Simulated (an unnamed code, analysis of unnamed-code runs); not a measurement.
# A hop of Si in Rb2SiAs2 (Ibam), charge −4, part 4 of 4

How high is the barrier when Si changes place in Rb2SiAs2 (Ibam)? The case: V_Si hop (3.2 Å), charge −4, in a cell of 40 host atoms with 1 Si taken out.

unnamed code; plane-wave PAW DFT, PBEsol; nudged elastic band between two relaxed defect structures at fixed charge in a uniform background.

So far, barrier forward (eV): step 4 (nudged elastic band, charge −4) 2.01.

**5. Single point at the top of the path, PBEsol**

A single point at the top of the band gives the levels near the gap and the populations there.

This step: plane-wave PAW DFT, PBEsol; single point of a defect supercell on a structure of the PBEsol path.

Contents of qm4.top.probe/input.yaml:

```yaml
crystal:
  lattice:
    - [0.0, 13.72846988, 6.37153979]
    - [7.22477582, 0.0, 6.37153979]
    - [7.22477582, 13.72846988, 0.0]
  atoms:
    - { symbol: Rb, position: [0.22487421, 0.27493225, 0.88917647] }
    - { symbol: Rb, position: [0.53082195, 0.4696522, 0.17069118] }
    - { symbol: Rb, position: [0.72554205, 0.77558009, 0.38853872] }
[... 4 atom lines left out ...]
    - { symbol: Rb, position: [0.7657532, 0.74051156, 0.12362714] }
[... 1 atom line left out ...]
    - { symbol: Rb, position: [0.29915787, 0.70115403, 0.53604979] }
[... 2 atom lines left out ...]
    - { symbol: Rb, position: [0.14149984, 0.85892437, 1.0139748] }
[... 4 atom lines left out ...]
    - { symbol: Si, position: [0.27516285, 0.72538353, 0.76423215] }
[... 5 atom lines left out ...]
    - { symbol: As, position: [-0.05600926, 0.47478276, 0.91632014] }
[... 1 atom line left out ...]
    - { symbol: As, position: [0.52562115, 1.05639517, 0.33473324] }
[... 2 atom lines left out ...]
    - { symbol: As, position: [0.49116751, 0.00691339, 0.62752487] }
[... 1 atom line left out ...]
    - { symbol: As, position: [0.99355825, 0.50927852, 0.12512742] }
    - { symbol: As, position: [0.10811742, 0.89229425, 0.81066886] }
[... 4 atom lines left out ...]
    - { symbol: As, position: [0.44283672, 0.55763336, 0.61999155] }
[... 1 atom line left out ...]
    - { symbol: As, position: [0.87680798, 0.12364033, 0.20049893] }
total_charge: -4
basis:
  ecutwfc: 420
  xc_grid: 2
hamiltonian:
  xc: pbesol
kpoints:
  mp_grid: { grid: [1, 1, 1] }
scf:
  occupations: { method: fermi_dirac, width: 0.01 }
  max_iter: 120
output:
  forces: true
  eigenvalues: true
  eigenstates: { localisation: true }
  populations: true
  write_density: true
  write_potential: true
  volumetric_format: npy
  elf: true
checkpoint:
  write: "../qm4.top.probe.run"
  compress: false
  write_wavefunctions: false
  write_every: 100000
```

The run is started by

```console
dft run input.yaml --threads 4 --pin off --max-ram 7536MiB --backend cpu --events-out ev --progress --plain --runs-dir out
```

Numbers of over 12 decimals in the logs are rounded to 6 here.

The log of the run:

```text
[...]
Crystal: 39 atoms, lattice volume = 1263.924 Å³
Basis set: ecut = 420 eV, 24677 PW (Γ), exchange–correlation on 216×144×216 points (8 copies of the dense FFT grid, shifted against one another)
Bands: 250, of which v1, the nominal top of the filled ones, is band 208 counted from 1 (207 counted from 0)
Symmetry: 1 space group operations
[...]
k-points: 1
[...]
SCF iter   1: F=—  HF=-132820.355391 eV  |F-HF|=—  |Δ(HF+E_count)|=         —  Δρ=1.72e-2  dr2=7.94e0  ethr=1.77e-3  ⟨swp⟩=6.0  Hψ=975  notcnv=0  defer=23
[...]
SCF iter  12: F=-132817.438364 eV  HF=-132817.438364 eV  |F-HF|=1.32e-8  |Δ(HF+E_count)|=   4.05e-8  Δρ=8.05e-7  dr2=2.50e-8  ethr=2.40e-11  ⟨swp⟩=18.0  Hψ=2119  notcnv=0
SCF 1 converged in 12 iterations: F = -132817.438364 eV  dr2 = 2.50e-8
[...]
SCF converged after 12 iterations
Free energy (F): -132817.438364 eV
[...]
[... 1 atom left out ...]
  atom  26  As    -0.00502160     0.00545704     0.00198725
  [... 2 atoms left out ...]
  atom  29  As     0.00263233    -0.00133504    -0.00510771
  [... 1 atom left out ...]
  atom  31  As     0.00269050    -0.00153982     0.00364954
  atom  32  As     0.00007423    -0.00224444     0.00023565
  [... 4 atoms left out ...]
  atom  37  As     0.00178006     0.00526032     0.00030631
  [... 2 atoms left out ...]
  max |Σ_I F_I| component: 4.65e-5 eV/Å
--- Band table (eV) ---
[...]
--- Löwdin populations: 39 sites ---
  site symbol       q [e]
     0     Rb      8.2929
     1     Rb      8.3062
  [... 7 atoms left out ...]
     9     Rb      8.2736
  [... 2 atoms left out ...]
    12     Rb      8.2800
  [... 4 atoms left out ...]
    17     Si      4.0041
  [... 5 atoms left out ...]
    23     As     16.1377
  [... 1 atom left out ...]
    25     As     16.1375
  [... 2 atoms left out ...]
    28     As     16.0639
  [... 1 atom left out ...]
    30     As     16.0641
    31     As     15.9945
  [... 4 atoms left out ...]
    36     As     15.9211
  [... 2 atoms left out ...]
  spilling = 0.006103 (of n_electrons = 416.000000)
[key lines of the parts left out:]
Fermi energy:    6.358684 eV
```

Run time: 9.6 s. Hardware: 4 threads of Intel Xeon Platinum 8375C at 2.90GHz (Ice Lake), shared host; peak memory 1.6 GiB; 34 s of CPU time.

Read from the output:

```
free energy : -132817.4384 eV
```

States next to the filling edge at the first k-point, on the run's own zero (eigenstates.tsv). The participation number counts the atoms that a state is spread over, of 39; bands count from 0.

```csv
spin,band,energy (eV),occupation,participation,largest share on,share
both,202,5.701,2.00,10.8,As34,0.17
both,203,5.704,2.00,9.7,As37,0.15
both,204,5.899,2.00,13.1,As24,0.14
both,205,5.979,2.00,6.6,As26,0.25
both,206,6.173,2.00,10.4,As24,0.14
both,207,6.226,2.00,7.9,As32,0.25
both,208,6.491,0.00,27.0,As34,0.07
both,209,6.634,0.00,18.1,As33,0.09
both,210,6.762,0.00,15.8,As28,0.11
both,211,7.021,0.00,21.4,Si18,0.14
both,212,7.146,0.00,18.6,As27,0.09
```

Under PBEsol at the zone centre alone, the highest filled state is spread over 8 of 39 atoms, and the lowest empty one, 0.26 eV above it, is spread over 27 of 39 atoms.

Valence electrons by atom (Löwdin), nearest atoms first, with the excess over far atoms of the same element, which can also hold differences between inequivalent host sites (the log counts sites from 0):

```csv
atom,distance from the centre (Å),electrons,excess
Si18,0.55,4.004,0.265
As32,1.84,15.994,0.193
As37,2.48,15.921,0.120
Rb10,2.95,8.274,-0.014
Rb13,3.44,8.280,-0.008
As31,3.69,16.064,0.263
As29,3.70,16.064,0.263
As24,4.24,16.138,0.336
```

Valence density in the ac plane at fractional y = 0.750, through the centre, with atoms of Rb and Si and As within 0.45 Å of it. It is the smooth field of the valence electrons, not physical close to the nuclei.

Ten steps, logarithmic in the rise over the least value, from '0' (0.01 × 1e0 e/Å³) to '9' (7.31 × 1e0 e/Å³), each cell a mean:
```
1111112333210012222211111123332100001111111
1111111112110000011111000011222210000000011
1222222222110000000011110000111111000000001
0122333333321100000000111100000111100000000
0011223343333211000000012221000001111000000
0000112234322332100000001122110000111110000
0000001122333233211000000011111000011221100
0000001111122333321100000000011100000122210
0000001233321122322110000000000111100001111
1000000235654311122111000000000111211000001
1111110124677652111111111110000012222211000
1122332112457776310011111233321001223322111
1123345432124666542000001245665310112333221
1222346886421234442100000024677653101122222
1122335799853111122100000001467676420011122
1111223457875321000000000000024677652100011
0001122233454432100000000000000245554200000
0000112222233332110000000012221001232210000
0000011233332222210000000013455421001100000
0000001234444332221100000002467765210000000
1111110123567644322111110000146766642000000
0123332112357886432221122110013566775310000
0012444321124677543222222222100135666531000
0001234432111234443221112233221001244432100
```
Columns run along a (15.1 Å), rows up along c (15.5 Å). Atoms in or near the plane, at fractional coordinates: Rb at (0.73, 0.39), Rb at (0.77, 0.12), Rb at (0.30, 0.54), Si at (0.28, 0.76), As at (0.20, 0.38).

Electrostatic potential energy in the ac plane at fractional y = 0.750, through the centre, with atoms of Rb and Si and As within 0.45 Å of it. With pseudopotentials it is smooth inside the atoms' cores, unlike the true potential.

Values in eV, 13 rows by 16 columns, each cell a mean:
```
 10   9   6   3   6   8   6   7   8   8   6   7   9   8   7   9
 10   8   5   2   7   8   8   7   5   7   8   8   8   9   9  10
 10   9   5 -22 -22   5   9   8   5   3   5   7   7   6   7   9
  8   9   9   4 -26 -22   7   9   8   6   4   6   7   5   3   6
  7   7   5   2   5   1   5   9   9   8   8   7   8   8   5   5
  7   7   6  -8 -30  -2   9  10   9   7   8   8   8   7   8   8
  8   3   0   5 -15 -34   0   9   9   4  -9   1   8   5   5   8
  7   4  -7  -1   4   2   0   6   9   8 -15 -40 -10   7   6   6
  8   5   2  -3  -7   7   7   7   8   8   6 -12 -32  -2   7   8
  8   9   7   5   3   6   9   8   8   6   3   4   4   2   6   7
  6   7   8   1  -1   3   6   9   9   7  -2 -30  -9   7   8   7
  6   2   5   5  -7  -5   2   6   7   8   7 -14 -42 -15   8   9
  9   4  -3   4   5  -5  -3   7   8   5   6   8  -3 -15   3   9
```
Columns run along a (15.1 Å; values clipped at the 3rd and 97th percentile), rows up along c (15.5 Å). Atoms in or near the plane, at fractional coordinates: Rb at (0.73, 0.39), Rb at (0.77, 0.12), Rb at (0.30, 0.54), Si at (0.28, 0.76), As at (0.20, 0.38).

ELF in the ac plane at fractional y = 0.750, through the centre, with atoms of Rb and Si and As within 0.45 Å of it. It is the smooth field of the valence electrons, not physical close to the nuclei.

Values, 13 rows by 16 columns, each cell a mean:
```
0.34 0.20 0.23 0.39 0.12 0.36 0.53 0.31 0.11 0.39 0.76 0.71 0.20 0.08 0.10 0.15
0.51 0.58 0.60 0.51 0.24 0.05 0.06 0.05 0.11 0.09 0.33 0.54 0.30 0.07 0.06 0.12
0.17 0.49 0.68 0.66 0.67 0.58 0.15 0.04 0.14 0.47 0.21 0.06 0.07 0.10 0.05 0.07
0.03 0.07 0.24 0.51 0.49 0.61 0.51 0.14 0.06 0.11 0.24 0.06 0.03 0.25 0.39 0.08
0.03 0.02 0.21 0.42 0.29 0.49 0.60 0.23 0.09 0.06 0.04 0.13 0.29 0.18 0.20 0.18
0.13 0.32 0.21 0.71 0.78 0.41 0.30 0.39 0.09 0.06 0.05 0.22 0.71 0.75 0.32 0.05
0.31 0.62 0.68 0.40 0.64 0.82 0.46 0.18 0.19 0.31 0.71 0.37 0.34 0.75 0.66 0.31
0.35 0.62 0.58 0.58 0.53 0.43 0.66 0.16 0.05 0.09 0.67 0.61 0.56 0.30 0.63 0.48
0.18 0.32 0.57 0.49 0.66 0.61 0.13 0.05 0.01 0.02 0.10 0.60 0.79 0.58 0.15 0.29
0.04 0.15 0.43 0.36 0.41 0.61 0.30 0.03 0.01 0.13 0.43 0.25 0.30 0.47 0.12 0.02
0.07 0.09 0.53 0.66 0.47 0.49 0.33 0.10 0.11 0.08 0.63 0.79 0.56 0.09 0.05 0.03
0.18 0.53 0.28 0.62 0.62 0.59 0.64 0.37 0.37 0.47 0.21 0.61 0.48 0.65 0.11 0.09
0.07 0.33 0.73 0.34 0.54 0.69 0.65 0.46 0.36 0.62 0.67 0.25 0.45 0.78 0.37 0.07
```
Columns run along a (15.1 Å), rows up along c (15.5 Å). Atoms in or near the plane, at fractional coordinates: Rb at (0.73, 0.39), Rb at (0.77, 0.12), Rb at (0.30, 0.54), Si at (0.28, 0.76), As at (0.20, 0.38).

The distance between the highest filled and the lowest empty level goes from 0.19 eV at the start to 0.26 eV at the top.

**6. Outcome**

```yaml
barrier_forward: 2.01 eV
barrier_backward: 2.00 eV
end_less_start: 0.00 eV
hop_length: 3.15 Å
band_iterations_as_the_log_counts_them: 18
```

**Reading.** The top of the band lies 2.01 eV above the start and 2.00 eV above the end, which are alike in energy and neighbours. In the end relaxations the farther half of the atoms moved by 0.11 Å r.m.s. or more, so the host itself may distort at this sampling, and part of the barrier may belong to that. At the top Si18 stands 2.26 Å from its nearest As, 0.10 Å closer than at the start. The order of the top as a saddle was not checked for all atoms, so a bent path could be lower. No image-charge correction is applied; it largely cancels along a path if the charge stays localised alike. Limits: sampling at the zone centre alone can move energies of charged and open-shell states by tenths of an eV or more in cells of this size.

[Logs are printed without paths, hosts, clocks, repeated set-up lines and the standing remarks that a program may print on its own settings, such as how far it seeks lower states.]

[Hosts, paths, dates, database ids (printed as entryN), source tags and the programs' standing remarks are cut or masked in the printed files.]
